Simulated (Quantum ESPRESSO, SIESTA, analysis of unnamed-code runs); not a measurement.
**In_Ca in CaF2 (Fm-3m): how far do the levels depend on the k-points? (SIESTA)**

Question: at which Fermi levels does In_Ca in CaF2 (Fm-3m) change its charge, and how much of the answer depends on the k-points? The model is a cell of 81 host atoms with 1 Ca taken out and 1 In put in.

Main program and level: SIESTA 5.4.2; SIESTA numerical-orbital DFT, PBEsol, DZP basis, PseudoDojo 0.4.1 potentials converted to PSML; charged supercells in a uniform background, point-charge correction with alignment at far sites.

**1. The structure**

The cell holds 81 atoms: 26 Ca, 54 F and 1 In. Cell: a = 11.690 Å, b = 11.690 Å, c = 11.690 Å, α = 60.0°, β = 60.0°, γ = 60.0°. It derives from CaF2 (space group Fm-3m). Nearest the centre at fractional (0.333, 0.667, 0.667): In52 at 0.00 Å, F23 at 2.39 Å, F51 at 2.39 Å, F17 at 2.39 Å, F27 at 2.39 Å, F41 at 2.39 Å, F45 at 2.39 Å, F14 at 2.39 Å.

As a file:

```xyz
81
Lattice="0.0005 8.2661 8.2661 8.2661 0.0005 8.2661 8.2661 8.2661 0.0005" Properties=species:S:1:pos:R:3 pbc="T T T"
Ca    0.0000    0.0000    0.0000
F     4.1332    4.1332    4.1332
F     1.3777    1.3777    1.3777
Ca    2.7554    2.7554    0.0002
F     6.8886    6.8886    4.1333
F     4.1331    4.1331    1.3779
Ca    5.5108    5.5108    0.0003
F     9.6439    9.6439    4.1335
F     6.8885    6.8885    1.3780
Ca    2.7554    0.0002    2.7554
F     6.8886    4.1333    6.8886
F     4.1331    1.3779    4.1331
Ca    5.5108    2.7555    2.7555
F     9.6439    6.8887    6.8887
F     6.8885    4.1333    4.1333
Ca    8.2661    5.5109    2.7557
F    12.3993    9.6441    6.8889
F     9.6439    6.8886    4.1334
Ca    5.5108    0.0003    5.5108
F     9.6439    4.1335    9.6439
F     6.8885    1.3780    6.8885
Ca    8.2661    2.7557    5.5109
F    12.3993    6.8889    9.6441
F     9.6439    4.1334    6.8886
Ca   11.0215    5.5111    5.5111
F    15.1547    9.6443    9.6443
F    12.3992    6.8888    6.8888
Ca    0.0002    2.7554    2.7554
F     4.1333    6.8886    6.8886
F     1.3779    4.1331    4.1331
Ca    2.7555    5.5108    2.7555
F     6.8887    9.6439    6.8887
F     4.1333    6.8885    4.1333
Ca    5.5109    8.2661    2.7557
F     9.6441   12.3993    6.8889
F     6.8886    9.6439    4.1334
Ca    2.7555    2.7555    5.5108
F     6.8887    6.8887    9.6439
F     4.1333    4.1333    6.8885
Ca    5.5109    5.5109    5.5109
F     9.6441    9.6441    9.6441
F     6.8886    6.8886    6.8886
Ca    8.2663    8.2663    5.5111
F    12.3995   12.3995    9.6443
F     9.6440    9.6440    6.8888
Ca    5.5109    2.7557    8.2661
F     9.6441    6.8889   12.3993
F     6.8886    4.1334    9.6439
Ca    8.2663    5.5111    8.2663
F    12.3995    9.6443   12.3995
F     9.6440    6.8888    9.6440
In   11.0217    8.2664    8.2664
F    15.1549   12.3996   12.3996
F    12.3994    9.6442    9.6442
Ca    0.0003    5.5108    5.5108
F     4.1335    9.6439    9.6439
F     1.3780    6.8885    6.8885
Ca    2.7557    8.2661    5.5109
F     6.8889   12.3993    9.6441
F     4.1334    9.6439    6.8886
Ca    5.5111   11.0215    5.5111
F     9.6443   15.1547    9.6443
F     6.8888   12.3992    6.8888
Ca    2.7557    5.5109    8.2661
F     6.8889    9.6441   12.3993
F     4.1334    6.8886    9.6439
Ca    5.5111    8.2663    8.2663
F     9.6443   12.3995   12.3995
F     6.8888    9.6440    9.6440
Ca    8.2664   11.0217    8.2664
F    12.3996   15.1549   12.3996
F     9.6442   12.3994    9.6442
Ca    5.5111    5.5111   11.0215
F     9.6443    9.6443   15.1547
F     6.8888    6.8888   12.3992
Ca    8.2664    8.2664   11.0217
F    12.3996   12.3996   15.1549
F     9.6442    9.6442   12.3994
Ca   11.0218   11.0218   11.0218
F    15.1550   15.1550   15.1550
F    12.3995   12.3995   12.3995
```

Screening for the image-charge correction: ε∞ = 2.32, ε0 = 8.09, from a response run on this crystal (DFPT, PBEsol, Quantum ESPRESSO) at that run's own cell.

The cell's shortest repeat is 11.7 Å.

The primitive cell was relaxed at this level beforehand, to 41.83 Å³.

The defect-free supercell was relaxed beforehand, from displaced atoms: they ended at most 0.01 Å from the sites they started about, so the symmetric structure holds.

**2. Band edges**

Levels are counted from the valence top, which comes from the unit cell, dense mesh; the energy of the host comes from the defect-free supercell at the defects' own k-points, so that the host's part of the sampling error cancels.

host.fdf

```
SystemName                      CaF2
SystemLabel                     host
NumberOfSpecies                 2
NumberOfAtoms                   3
%block ChemicalSpeciesLabel
  1   20 Ca
  2    9 F
%endblock ChemicalSpeciesLabel
LatticeConstant                 1.0 Ang
%block LatticeVectors
     0.000158000     2.755377000     2.755377000
     2.755377000     0.000158000     2.755377000
     2.755377000     2.755377000     0.000158000
%endblock LatticeVectors
AtomicCoordinatesFormat         Fractional
%block AtomicCoordinatesAndAtomicSpecies
     0.000000000     0.000000000     0.000000000  1
     0.750001270     0.750001270     0.750001270  2
     0.249998730     0.249998730     0.249998730  2
%endblock AtomicCoordinatesAndAtomicSpecies
%block kgrid.MonkhorstPack
   10   0   0  0.00
    0  10   0  0.00
    0   0  10  0.00
%endblock kgrid.MonkhorstPack
XC.Functional                   GGA
XC.Authors                      PBEsol
PAO.BasisSize                   DZP
PAO.EnergyShift                 0.005 Ry
Mesh.Cutoff                     300 Ry
OccupationFunction              FD
ElectronicTemperature           0.01 eV
MaxSCFIterations                150
SCF.MustConverge                true
SCF.Mixer.Method                Pulay
SCF.Mixer.Weight                0.2
SCF.Mixer.History               10
SCF.DM.Tolerance                1.0e-4
SCF.H.Tolerance                 1.0e-3 eV
WriteForces                     true
Charge.Mulliken                 end
```

On the command line:

```console
$ OMP_NUM_THREADS=1 siesta host.fdf > host.out
```

The program printed:

```text
Version         : 5.4.2

                           ***********************
                           *  WELCOME TO SIESTA  *
                           ***********************

[...]
reinit: Reading from file host.fdf

reinit: -----------------------------------------------------------------------
reinit: System Name: CaF2
reinit: -----------------------------------------------------------------------
reinit: System Label: host
reinit: -----------------------------------------------------------------------

initatom: Reading input for the pseudopotentials and atomic orbitals ----------
Species number:   1 Atomic number:   20 Label: Ca
Species number:   2 Atomic number:    9 Label: F

[... pseudopotential checks and orbital generation ...]

prinput: Basis input

PAO.BasisType split

%block ChemicalSpeciesLabel
    1   20 Ca                      # Species index, atomic number, species label
    2    9 F                       # Species index, atomic number, species label
%endblock ChemicalSpeciesLabel

%block PAO.Basis                 # Define Basis set
# WARNING: This information might be incomplete!
[...]
(Free)E + p*V (eV/cell)    -2393.3425
Target enthalpy (eV/cell)    -2393.3385
[...]
siesta: Final energy (eV):
siesta:  Band Struct. =    -510.388188
siesta:       Kinetic =    1243.194237
siesta:       Hartree =     615.950871
siesta:         Exch. =    -461.727381
siesta:         Corr. =     -33.750327
siesta:   Exch.-corr. =    -495.477708
siesta:  Ion-electron =   -2459.297160
siesta:       Ion-ion =   -1297.708697
siesta:         Total =   -2393.338457
siesta:         Fermi =      -6.660016
[...]
siesta: Stress tensor (static) (eV/Ang**3):
siesta:     0.000095   -0.000019   -0.000019
siesta:    -0.000019    0.000095   -0.000019
siesta:    -0.000019   -0.000019    0.000095
[...]
siesta: Cell volume =         41.834610 Ang**3
[...]
siesta: Pressure (static):
siesta:                Solid            Molecule  Units
siesta:          -0.00000104         -0.00000112  Ry/Bohr**3
siesta:          -0.00009549         -0.00010248  eV/Ang**3
siesta:          -0.15299696         -0.16419789  kBar
[...]
mulliken: Qtot =       24.000

Mulliken Atomic Populations:
Atom #   charge [q] valence [e]  Species
     1     1.298671    8.701329  Ca
     2    -0.649335    7.649335  F
     3    -0.649335    7.649335  F
 Total     0.000000

Job completed
```

Wall time 15 s (1 MPI rank of Arm Neoverse V1, shared host); peak memory 0.19 GiB.

The gap at this level is 6.52 eV.

Test of the sampling: at one point at (¼, ¼, ¼) the host's energy lies 1 meV an atom below its value on the primitive cell's dense mesh, close enough for the relaxations.

[end of part 1 of 3]

[Logs are printed without paths, hosts, clocks, repeated set-up lines and the standing remarks that a program may print on its own settings, such as how far it seeks lower states.]

[Hosts, paths, dates, database ids (printed as entryN), source tags and the programs' standing remarks are cut or masked in the printed files.]

[For some hosts the program warned that the k-mesh of the response run may be too coarse for force constants and the static dielectric constant; such warnings are not shown here.]

[Charge tables in the logs are Mulliken or Hirshfeld populations, whose sizes and signs can differ; where basis functions stand at a vacancy, SIESTA counts their charge against the missing atom's valence.]

[In relaxation paths of CP2K, step 0 can be the structure after the first move, since the trajectory file begins there, and the last row can be the final structure solved once more.]

[This study's Quantum ESPRESSO runs used version 7.5.]
